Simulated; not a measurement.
# The (111) face of rock-salt CoO (slab Co5O6): surface electronic structure

Aim: the bands that angle-resolved photoemission would see on the (111) face of rock-salt CoO (slab Co5O6), and the vacuum level.

Calculated with an electronic-structure code; DFT, PBE+U, plane-wave PAW, default files, scalar-relativistic.

Report form: the programs' logs are mostly left out.

In doubt: warnings of the run leave room for a lower electronic state (steps 3, 4), so energies may not be the lowest and differences between runs may mislead.

### 1. Set-up

The structure is cubic, space group Fm-3m (No. 225). Conventional cell: a = 4.263 Å, b = 4.263 Å, c = 4.263 Å, α = 90.00°, β = 90.00°, γ = 90.00°. Nearest to Co lie 6 O at 2.13 Å. O has 6 Co at 2.13 Å nearest. Farther neighbours and most contacts between anions are not listed.

Structure file:

```cif
data_structure
_symmetry_space_group_name_H-M 'P 1'
_symmetry_Int_Tables_number 1
_cell_length_a 3.0144
_cell_length_b 3.0144
_cell_length_c 3.0144
_cell_angle_alpha 60.000
_cell_angle_beta 60.000
_cell_angle_gamma 60.000
_cell_volume 19.37
loop_
_atom_site_label
_atom_site_type_symbol
_atom_site_fract_x
_atom_site_fract_y
_atom_site_fract_z
_atom_site_occupancy
Co1 Co 0.00000 0.00000 0.00000 1
O2 O 0.50000 0.50000 0.50000 1
```

### 2. The crystal that the slab is cut from

The crystal itself, as given and without relaxation, is the reference for what the surface changes.

input.yaml

```yaml
crystal:
  lattice:
    - [0.0, 2.1315, 2.1315]
    - [2.1315, 0.0, 2.1315]
    - [2.1315, 2.1315, 0.0]
  atoms:
    - { symbol: Co, position: [0.0, 0.0, 0.0], spin: 2.0 }
    - { symbol: O, position: [0.5, 0.5, 0.5] }
magnetization:
  spin_polarized: true
kpoints:
  mp_grid: { grid: [12, 12, 12] }
scf:
  occupations: { method: fermi_dirac, width: 0.02 }
  n_extra_bands: 12
hamiltonian:
  xc: pbe
  pseudopotentials: { kind: paw }
  hubbard:
    projectors: ortho-atomic
    sites: [{ species: Co, l: d, u_eff: 3.3 }]
output:
  forces: true
  stress: true
  dos:
    projected: true
    de: 0.05
    e_range: [-30, 12]
    nscf_kmesh: { grid: [16, 16, 16] }
```

Launch:

```bash
$ dft run input.yaml --threads 4 --pin off --max-ram 14336MiB --backend cpu --events-out ev --progress --plain --runs-dir out
```

Elapsed: 29 s, on 4 threads of Arm Neoverse V2, shared host; peak memory 1.3 GiB.

This step gave:

- free energy: -5691.3726 eV
- Fermi energy: 14.11 eV
- magnetization: 3.000 μB
- absolute magnetization: 3.006 μB
- site moments: 2.600, 0.2313 μB
- symmetry operations: 12
- pressure: 8.507 GPa
- gap on the k-mesh: 1.211 eV
- zero of energy: valence-band maximum
- share of occupied states in no projected shell: 0.008 of the occupied states in the window

Maxima picked by a test of local sharpness, so broad peaks and shoulders can be missing; peaks within 0.45 eV of a curve's cut are left out. Valence peaks, by row:

| photon energy (eV) | binding energy (eV) | height (% of the maximum within 13 eV) | main shell | its share (%) |
| --- | --- | --- | --- | --- |
| 21.2 | 6.235 | 80.14 | O 2p | 76.88 |
| 21.2 | 3.735 | 100 | O 2p | 71.52 |
| 21.2 | 2.735 | 63.67 | O 2p | 68.78 |
| 21.2 | 1.435 | 72.76 | O 2p | 65.76 |
| 60 | 18.29 | 14.25 | O 2s | 86.14 |
| 60 | 6.235 | 71.62 | Co 3d | 61.4 |
| 60 | 4.585 | 61.75 | Co 3d | 72 |
| 60 | 3.735 | 100 | Co 3d | 67.92 |
| 60 | 2.735 | 67.22 | Co 3d | 70.35 |
| 60 | 1.435 | 80.83 | Co 3d | 73.51 |
| 1254 | 18.29 | 79.78 | O 2s | 94.5 |
| 1254 | 6.285 | 67.58 | Co 3d | 85.95 |
| 1254 | 4.635 | 64.36 | Co 3d | 91.29 |
| 1254 | 3.785 | 100 | Co 3d | 90.2 |
| 1254 | 2.735 | 71 | Co 3d | 87.74 |
| 1254 | 1.485 | 84.78 | Co 3d | 92.34 |
| 1487 | 18.29 | 93.28 | O 2s | 94.61 |
| 1487 | 6.285 | 68.1 | Co 3d | 84.75 |
| 1487 | 4.635 | 64.39 | Co 3d | 90.69 |
| 1487 | 3.785 | 100 | Co 3d | 89.63 |
| 1487 | 2.735 | 71.6 | Co 3d | 86.45 |
| 1487 | 1.485 | 84.7 | Co 3d | 91.86 |
| 5950 | 18.29 | 366.4 | O 2s | 92.08 |
| 5950 | 6.185 | 89.07 | Co 3d | 53.28 |
| 5950 | 4.635 | 65.64 | Co 3d | 74.07 |
| 5950 | 3.785 | 100 | Co 3d | 74.63 |
| 5950 | 2.735 | 91.27 | Co 3d | 56.48 |
| 5950 | 1.485 | 83.92 | Co 3d | 77.19 |

Recipe: projected DOS times atomic cross section and asymmetry factor (unpolarised light, 54.7° from the beam), occupied states only, Fermi edge at 300 K, a Lorentzian width of 0.2 eV growing by 0.03 eV per eV of binding energy, and a resolution of 0.15 eV. Curves are cut 10 eV under the photon energy, above any shell that the free atom's threshold puts out of reach, or at the lower edge of the window: 11.2 eV at 21.2 eV, 21 eV at 60 eV, 21 eV at 1253.6 eV, 21 eV at 1486.7 eV and 21 eV at 5950 eV. Matrix elements of the solid and inelastic losses aren't modelled, nor non-dipole terms, which matter above 3 keV.

Share of each shell in the spectrum's area (%), by photon energy:

| shell | 21.2 eV | 60 eV | 1253.6 eV | 1486.7 eV | 5950 eV |
| --- | --- | --- | --- | --- | --- |
| Co 4s | 0.1 | 0.2 | 2.3 | 2.9 | 14.6 |
| Co 3d | 26.2 | 62.4 | 66.3 | 62.9 | 26.7 |
| O 2s | 0.0 | 5.2 | 25.6 | 28.6 | 55.6 |
| O 2p | 73.7 | 32.3 | 5.7 | 5.5 | 2.7 |

At this lattice the functional leaves a pressure of 8.5 GPa, which widens the bands against the functional's own equilibrium.

### 3. Relaxation

System of this step: Co5O6. The cell holds 11 atoms: 6 O and 5 Co. Cell: a = 3.014 Å, b = 3.014 Å, c = 25.306 Å, α = 90.0°, β = 90.0°, γ = 60.0°. It derives from CoO. How the cell was made: not stoichiometric; both faces alike. Regions: L1, 1 atom (1 O); L2, 1 atom (1 Co); L3, 1 atom (1 O); mid, 3 atoms (2 O and 1 Co); rest, 5 atoms (3 Co and 2 O). Vacuum lies along c.

Levels and vacuum steps follow bond lengths, so the atoms are relaxed first. 3 atoms are held to stand for the bulk.

input.yaml

```yaml
crystal:
  lattice:
    - [3.0143962082, 0.0, 0.0]
    - [1.5071981041, 2.6105436934, 0.0]
    - [0.0, 0.0, 25.3062209878]
  atoms:
    - { symbol: O, position: [0.666666667, 0.666666667, 0.743146161] }
    - { symbol: Co, position: [0.333333333, 0.333333333, 0.694516929], spin: 2.0 }
    - { symbol: O, position: [0.0, 0.0, 0.645887697] }
    - { symbol: Co, position: [0.666666667, 0.666666667, 0.597258465], spin: 2.0 }
    - { symbol: O, position: [0.333333333, 0.333333333, 0.548629232] }
    - { symbol: Co, position: [0.0, 1.0, 0.5], spin: 2.0 }
    - { symbol: O, position: [0.666666667, 0.666666667, 0.451370768] }
    - { symbol: Co, position: [0.333333333, 0.333333333, 0.402741535], spin: 2.0 }
    - { symbol: O, position: [0.0, 0.0, 0.354112303] }
    - { symbol: Co, position: [0.666666667, 0.666666667, 0.305483071], spin: 2.0 }
    - { symbol: O, position: [0.333333333, 0.333333333, 0.256853839] }
magnetization:
  spin_polarized: true
kpoints:
  mp_grid: { grid: [12, 12, 1] }
scf:
  occupations: { method: fermi_dirac, width: 0.05 }
  n_extra_bands: 10
hamiltonian:
  xc: pbe
  pseudopotentials: { kind: paw }
  hubbard:
    projectors: ortho-atomic
    sites: [{ species: Co, l: d, u_eff: 3.3 }]
output:
  forces: true
  write_potential: true
  volumetric_format: []
relax:
  f_tol: 0.03
  max_steps: 45
  constraints: [{ sites: [4, 5, 6] }]
```

Run time: 15 min. Hardware: 4 threads; peak memory 5.9 GiB; 60 min of CPU time.

Step by step:

| step | energy less that of the first step (eV) | largest force component (eV/Å) |
| --- | --- | --- |
| 1 | 0.0000 | 3.1552 |
| 2 | -0.9225 | 2.4537 |
| 3 | -1.5903 | 0.6640 |
| 4 | -1.6295 | 0.1610 |
| 5 | -1.6318 | 0.0588 |
| 6 | -1.6326 | 0.0029 |
| 7 | -1.6339 | 0.0396 |
| 8 | -1.6341 | 0.0174 |
| 9 | -1.6342 | 0.0007 |
| 9 | -1.6342 | 0.0007 |

The atoms that moved most (Å):

| atom | dx | dy | dz | length |
| --- | --- | --- | --- | --- |
| O1 | 0.000 | 0.000 | -0.283 | 0.283 |
| O11 | 0.000 | 0.000 | 0.283 | 0.283 |
| Co2 | 0.000 | 0.000 | 0.187 | 0.187 |
| Co10 | 0.000 | 0.000 | -0.187 | 0.187 |
| Co4 | 0.000 | 0.000 | 0.067 | 0.067 |
| Co8 | 0.000 | 0.000 | -0.067 | 0.067 |

This step gave:

- free energy: -29021.5889 eV
- energy at zero smearing: -29021.5746 eV
- smearing term TS: 0.02860 eV
- Fermi energy: 3.111 eV
- magnetization: 13.00 μB
- absolute magnetization: 13.60 μB
- symmetry operations: 4
- work function, upper face: 7.378 eV
- work function, lower face: 7.378 eV

The relaxation ends 149 meV an atom lower, with a largest force component of 7.2e-4 eV/Å on the free atoms.

### 4. Bands by layer

The main run: bands along the zone's path, each state's share in the top and middle regions, the DOS and the planar potential.

input.yaml

```yaml
crystal:
  lattice:
    - [3.0143962082, 0.0, 0.0]
    - [1.5071981041, 2.6105436934, 0.0]
    - [0.0, 0.0, 25.3062209878]
  atoms:
    - { symbol: O, position: [0.6666380437, 0.6666380437, 0.7319701593] }
    - { symbol: Co, position: [0.3333167512, 0.3333167512, 0.7019025851], spin: 2.0 }
    - { symbol: O, position: [-1.26104e-05, -1.26104e-05, 0.6457274949] }
    - { symbol: Co, position: [0.6666133457, 0.6666133457, 0.5999253371], spin: 2.0 }
    - { symbol: O, position: [0.3333333333, 0.3333333333, 0.548629232] }
    - { symbol: Co, position: [0.0, 1.0, 0.5], spin: 2.0 }
    - { symbol: O, position: [0.6666666667, 0.6666666667, 0.451370768] }
    - { symbol: Co, position: [0.3333866543, 0.3333866543, 0.4000746629], spin: 2.0 }
    - { symbol: O, position: [1.26104e-05, 1.26104e-05, 0.3542725051] }
    - { symbol: Co, position: [0.6666832488, 0.6666832488, 0.2980974149], spin: 2.0 }
    - { symbol: O, position: [0.3333619563, 0.3333619563, 0.2680298407] }
magnetization:
  spin_polarized: true
kpoints:
  mp_grid: { grid: [18, 18, 1] }
scf:
  occupations: { method: fermi_dirac, width: 0.05 }
  n_extra_bands: 10
hamiltonian:
  xc: pbe
  pseudopotentials: { kind: paw }
  hubbard:
    projectors: ortho-atomic
    sites: [{ species: Co, l: d, u_eff: 3.3 }]
output:
  forces: true
  write_potential: true
  volumetric_format: []
  dos:
    projected: true
    de: 0.05
    e_range: [-30, 12]
    method: { smearing: { sigma: 0.15, scheme: gaussian } }
  eigenstates:
    kpoints:
      - [-0.33333333, 0.33333333, 0.0]
      - [-0.375, 0.3125, 0.0]
      - [-0.41666667, 0.29166667, 0.0]
      - [-0.45833333, 0.27083333, 0.0]
      - [0.5, 0.25, 0.0]
      - [0.45833333, 0.22916667, 0.0]
      # [... 30 more points ...]
      - [-0.375, 0.25, 0.0]
      - [-0.35416667, 0.29166667, 0.0]
    e_range: [-8.0, 4.0]
    unfold:
      supercell_matrix: [[1, 0, 0], [0, 1, 0], [0, 0, 1]]
      layers:
        axis: 3
        edges: [0.109966, 0.377173, 0.390855, 0.609145, 0.622826, 0.890033]
```

Run time: 8.3 min. Hardware: 4 threads; peak memory 11 GiB; 33 min of CPU time.

Numbers from this step:

- free energy: -29021.5856 eV
- energy at zero smearing: -29021.5707 eV
- smearing term TS: 0.02986 eV
- Fermi energy: 3.103 eV
- zero of energy: Fermi level
- share of occupied states in no projected shell: 0.0072 of the occupied states in the window
- DOS at the Fermi level: 3.559 states/eV/cell
- work function, upper face: 7.383 eV
- work function, lower face: 7.383 eV

A(k,E), total, spin up over k along the path and E. Zero: Fermi level.

Ten even steps from '0' (0.1 eV⁻¹) to '9' (10.5 eV⁻¹), each cell a mean:
```
000000000000000000000000000000
000000000010000000000000000000
000000000001110000000000000000
000000000000000000000000000000
000000000001110000000000000000
000000001234444321110000000000
111112223321112322222233222111
223333333223332233333332333222
443333444443334444333333333444
223343344334443333443333333332
444434433333333344443322223234
775566554333223334454444444677
445765444433333344456766787544
345555567899999876667889865543
986555666778887776655555566789
666654444432223334444555567766
334455543222322234455555433333
455555666665556666665544555554
888888888877777788766666678888
666665544555555544555555555566
223333332222222222333322222332
000000011111111111001111111100
```
Columns: k along the path (Å⁻¹) from 0 to 3.29; rows upwards: E (eV) from -7.7 to 3.60.

A(k,E), total, spin dn over k along the path and E. Zero: Fermi level.

Values in eV⁻¹, 12 rows by 16 columns, each cell a mean:
```
4.3 4.5 5.0 5.6 5.7 5.3 4.9 5.1 5.4 5.3 4.9 4.4 4.1 4.3 4.3 4.4
8.0 7.8 7.5 7.1 6.5 6.0 5.6 5.8 6.2 6.8 7.4 7.6 7.6 7.7 7.8 8.0
1.8 1.6 1.5 1.5 1.6 1.9 2.1 2.0 1.7 1.5 1.4 1.4 1.5 1.5 1.7 1.8
0.7 0.7 0.6 0.5 0.5 0.5 0.5 0.5 0.5 0.5 0.6 0.6 0.7 0.7 0.7 0.7
4.3 3.8 3.0 2.2 1.3 0.9 0.7 0.8 1.0 1.7 2.8 3.6 3.8 3.9 4.0 4.3
5.3 5.8 6.6 7.2 7.6 7.7 7.0 7.4 7.7 7.2 6.1 5.2 5.0 5.3 5.6 5.3
2.4 2.5 2.8 3.4 4.5 6.4 8.8 7.9 5.4 4.1 3.7 3.5 3.4 3.0 2.5 2.4
4.2 4.2 4.4 5.3 6.4 6.8 5.8 6.1 7.0 6.7 6.5 6.0 5.6 5.0 4.3 4.2
2.9 4.1 5.0 4.8 5.0 4.1 3.6 3.7 4.5 4.2 3.5 3.8 4.2 4.7 4.2 2.9
6.5 5.1 4.5 4.4 2.4 1.5 1.3 1.3 1.7 3.3 3.7 3.0 2.7 3.0 4.6 6.5
2.3 2.5 1.9 0.9 1.0 1.1 1.1 1.1 1.1 1.0 1.9 2.4 2.2 2.3 2.5 2.2
0.3 0.3 0.3 0.2 0.2 0.2 0.2 0.2 0.2 0.2 0.3 0.8 1.2 1.0 0.5 0.3
```
Columns: k along the path (Å⁻¹) from 0 to 3.29; rows upwards: E (eV) from -7.7 to 3.60.

A(k,E), top over k along the path and E. Zero: Fermi level.

Ten even steps from '0' (0.20 eV⁻¹) to '9' (4.66 eV⁻¹), each cell a mean:
```
000001122333333322111111000000
112233333321112233322211122111
333333332222222223333333333333
433322111111111111122333333334
000000000001111000000000000000
000000001234444321100000000000
111111223321011222222222221111
333333333111111123222222233333
665544433332222334334555555666
445555565444444445665555555544
333334556788778776554333332233
555556555556765544444333334555
233444334455555443445666665332
345555556788888877667777665543
986545677777777777766677777799
455555455543334454334455666554
455555653211111234555443334554
877667655433333445665555555678
766665555555555555555444455667
333332222233333222223333333333
000001110000000001111112111100
000000000000000000000000000000
```
Columns: k along the path (Å⁻¹) from 0 to 3.29; rows upwards: E (eV) from -7.7 to 3.60.

A(k,E), middle over k along the path and E. Zero: Fermi level.

Ten even steps from '_' (0.39 eV⁻¹) to '@' (7.79 eV⁻¹), each cell a mean:
```
==--::::::::::::::::::::::::::--::....::::::::::::::::::--==
::::--====--------::------------::----------::::::------::::
============================================================
--------------------------------------------::::::::--------
____________________............____________________________
____________________________________________________________
____________________________________________________________
__________..__......::::::::::........................______
==----::::::--::::::::::::::::::::::::::------------------==
##########****++++==--::::::--==++++++++++++++++++++**######
====++++******######%%%%####%%%%%%##**++==--------====--====
++++========++++++++++##%%##**++++++++++==========--==++++++
----==============++****++****++++==++++****++++++++++==----
------==++++**##%%@@@@@@@@@@@@@@@@%%%%####%%%%@@%%**==------
####********####%%%%%%%%%%%%%%%%############************####
==++++++**++========--::::::----==========++++++++****++++==
--==++++========--::::::::::::::----==--------==----======--
++====--====++============================------------====++
@@%%########******++====----====++****++++++++++++++**##%%@@
++++++++====----------======----------==++++++++++++++++++++
::::::::::::::::....................::::::::::::::::::::::::
__________________..__________....________............______
```
Columns: k along the path (Å⁻¹) from 0 to 3.29; rows upwards: E (eV) from -7.7 to 3.60.

Peaks of A(k,E) at the labelled points: for each region the eleven nearest the zero at most, each over 6 % of that point's highest, and the highest may be left out; weight and spread sum the levels within three half widths or 0.3 eV, so near peaks share levels. Peaks of the spectral function, the first 40 of 96 rows:

| point | weight on | E (eV) | A (1/eV) | weight near the peak | rms spread of levels (eV) |
| --- | --- | --- | --- | --- | --- |
| K | total | -5.82 | 18.35 | 17 | 0.273 |
| K | total | -5.24 | 11.18 | 13 | 0.264 |
| K | total | -4.54 | 10.8 | 8 | 0.337 |
| K | total | -3.8 | 19.28 | 14 | 0.108 |
| K | total | -2.5 | 11.83 | 11 | 0.241 |
| K | total | -1.12 | 12.54 | 14 | 0.266 |
| K | total | -0.02 | 4.627 | 2 | 0.024 |
| K | total | 2.04 | 10.24 | 11 | 0.271 |
| K | total | 2.5 | 8.353 | 9 | 0.237 |
| K | total | 3.34 | 6.295 | 4 | 0.079 |
| K | top | -5.72 | 4.74 | 4.722 | 0.249 |
| K | top | -5.24 | 3.479 | 4.292 | 0.252 |
| K | top | -4.58 | 2.688 | 1.44 | 0.213 |
| K | top | -3.82 | 5.732 | 4.192 | 0.106 |
| K | top | -2.46 | 3.021 | 2.973 | 0.236 |
| K | top | -1.1 | 2.766 | 3.472 | 0.241 |
| K | top | -0.7 | 3.853 | 3.301 | 0.217 |
| K | top | -0.02 | 1.791 | 0.857 | 0.024 |
| K | top | 1.9 | 2.483 | 2.145 | 0.23 |
| K | top | 2.52 | 2.08 | 1.925 | 0.244 |
| K | top | 3.24 | 0.735 | 0.351 | 0.064 |
| K | middle | -6.68 | 4.73 | 4.618 | 0.282 |
| K | middle | -5.86 | 8.632 | 7.373 | 0.232 |
| K | middle | -5.26 | 3.898 | 5.365 | 0.283 |
| K | middle | -4.5 | 4.936 | 3.364 | 0.299 |
| K | middle | -3.8 | 6.978 | 5.051 | 0.112 |
| K | middle | -2.54 | 5.444 | 4.857 | 0.254 |
| K | middle | -1.96 | 4.179 | 5.423 | 0.37 |
| K | middle | -1.26 | 6.533 | 6.395 | 0.214 |
| K | middle | 2.06 | 4.841 | 4.58 | 0.227 |
| K | middle | 2.48 | 3.755 | 4.486 | 0.223 |
| K | middle | 3.36 | 4.444 | 2.932 | 0.076 |
| Γ | total | -6.24 | 10.32 | 9 | 0.212 |
| Γ | total | -5.58 | 9.754 | 9 | 0.297 |
| Γ | total | -5.12 | 5.864 | 6 | 0.218 |
| Γ | total | -3.96 | 14.91 | 18 | 0.308 |
| Γ | total | -3.4 | 19.6 | 19 | 0.292 |
| Γ | total | -2.06 | 18.73 | 16 | 0.17 |
| Γ | total | -0.78 | 5.338 | 6 | 0.438 |
| Γ | total | -0.2 | 4.595 | 4 | 0.279 |

The DOS has structure finer than the step of the table below, so its rows give means over 1 eV, whole bins alone (the curve runs from -21.1 to 3.33 eV). Peaks (eV: height): total -17.6: 15.7, -5.7: 14.5, -3.8: 17.0, -1.4: 13.8; Co 3d -5.7: 7.29, -3.7: 9.68, -1.4: 8.70, 2.0: 11.4; O 2p -5.7: 6.44, -3.9: 6.96, -2.5: 5.91, -1.2: 4.89; Co 4s -18.3: 0.778, -6.6: 0.474, -2.6: 0.356, 2.5: 0.171; Co 4p* -5.7: 0.165, -5.3: 0.117, -3.8: 0.126, -2.5: 0.113.

* holds the states left over by the projection beside any projected weight of its own. DOS against E, zero at the Fermi level; means over each step; values in states/eV/cell:

| E (eV) | total | Co 3d | O 2p | Co 4s | Co 4p* | O 2s |
| --- | --- | --- | --- | --- | --- | --- |
| -20 | 3.7e-4 | 0 | 0 | 1.4e-4 | 0 | 2.4e-4 |
| -19 | 1.22 | 0.00694 | 0.00625 | 0.328 | 0.00216 | 0.877 |
| -18 | 9.02 | 0.344 | 0.0423 | 0.570 | 0.0176 | 8.02 |
| -17 | 1.76 | 0.0939 | 0.00986 | 0.0356 | 0.00382 | 1.61 |
| -16 | 0 | 0 | 0 | 0 | 0 | 0 |
| -15 | 0 | 0 | 0 | 0 | 0 | 0 |
| -14 | 0 | 0 | 0 | 0 | 0 | 0 |
| -13 | 0 | 0 | 0 | 0 | 0 | 0 |
| -12 | 0 | 0 | 0 | 0 | 0 | 0 |
| -11 | 0 | 0 | 0 | 0 | 0 | 0 |
| -10 | 0 | 0 | 0 | 0 | 0 | 0 |
| -9 | 0 | 0 | 0 | 0 | 0 | 0 |
| -8 | 0.166 | 0.0621 | 0.0786 | 0.0228 | 6.3e-4 | 0.00181 |
| -7 | 3.35 | 1.34 | 1.63 | 0.338 | 0.0208 | 0.0242 |
| -6 | 11.9 | 6.08 | 5.19 | 0.426 | 0.121 | 0.0812 |
| -5 | 8.34 | 4.44 | 3.55 | 0.181 | 0.0942 | 0.0784 |
| -4 | 12.9 | 7.22 | 5.31 | 0.142 | 0.108 | 0.121 |
| -3 | 10.7 | 5.71 | 4.55 | 0.215 | 0.0968 | 0.114 |
| -2 | 9.62 | 5.27 | 4.03 | 0.123 | 0.0939 | 0.108 |
| -1 | 10.0 | 5.24 | 4.55 | 0.0798 | 0.0893 | 0.0630 |
| 0 | 3.55 | 1.09 | 2.37 | 0.0155 | 0.0470 | 0.0230 |
| 1 | 0.508 | 0.181 | 0.321 | 0.00102 | 0.00509 | 0.00105 |
| 2 | 7.56 | 6.83 | 0.473 | 0.0843 | 0.0662 | 0.109 |

Sums over each group's atoms; a table of it gives point samples, which can step over narrow peaks. Table of DOS of the group by E, zero at the Fermi level; 7 of 14 lines; values in states/eV:

| E (eV) | other layers: Co 3d | other layers: O 2p | middle: O 2p | layer 2: Co 3d | middle: Co 3d | layer 1: O 2p | layer 3: O 2p |
| --- | --- | --- | --- | --- | --- | --- | --- |
| -20 | 0 | 0 | 0 | 0 | 0 | 0 | 0 |
| -18 | 0.240 | 0.0150 | 0.00837 | 0.0332 | 0.0908 | 0.00981 | 0.00517 |
| -16 | 0 | 0 | 0 | 0 | 0 | 0 | 0 |
| -14 | 0 | 0 | 0 | 0 | 0 | 0 | 0 |
| -12 | 0 | 0 | 0 | 0 | 0 | 0 | 0 |
| -10 | 0 | 0 | 0 | 0 | 0 | 0 | 0 |
| -8 | 0.00455 | 0.00139 | 0.00668 | 2.5e-4 | 0.00357 | 1.6e-4 | 0.00124 |
| -6 | 4.09 | 1.68 | 2.26 | 1.19 | 1.43 | 0.519 | 1.16 |
| -4 | 3.94 | 2.05 | 1.67 | 1.20 | 1.38 | 1.22 | 0.830 |
| -2 | 2.59 | 1.01 | 1.41 | 0.707 | 1.04 | 0.376 | 0.634 |
| 0 | 0.616 | 0.973 | 0.357 | 0.428 | 0.0676 | 0.623 | 0.350 |
| 2 | 6.63 | 0.203 | 0.144 | 2.11 | 1.94 | 0.122 | 0.0807 |

[end of part 1 of 3]

[Logs are printed without paths, hosts, clocks, repeated set-up lines and the standing remarks that a program may print on its own settings, such as how far it seeks lower states.]

[Hosts, paths, dates, database ids (printed as entryN), source tags and the programs' standing remarks are cut or masked in the printed files.]

[Maps of the electrostatic potential energy from the program leave out the sawtooth potential of an applied field or a dipole correction, so their vacuum need not be flat; work functions include it.]
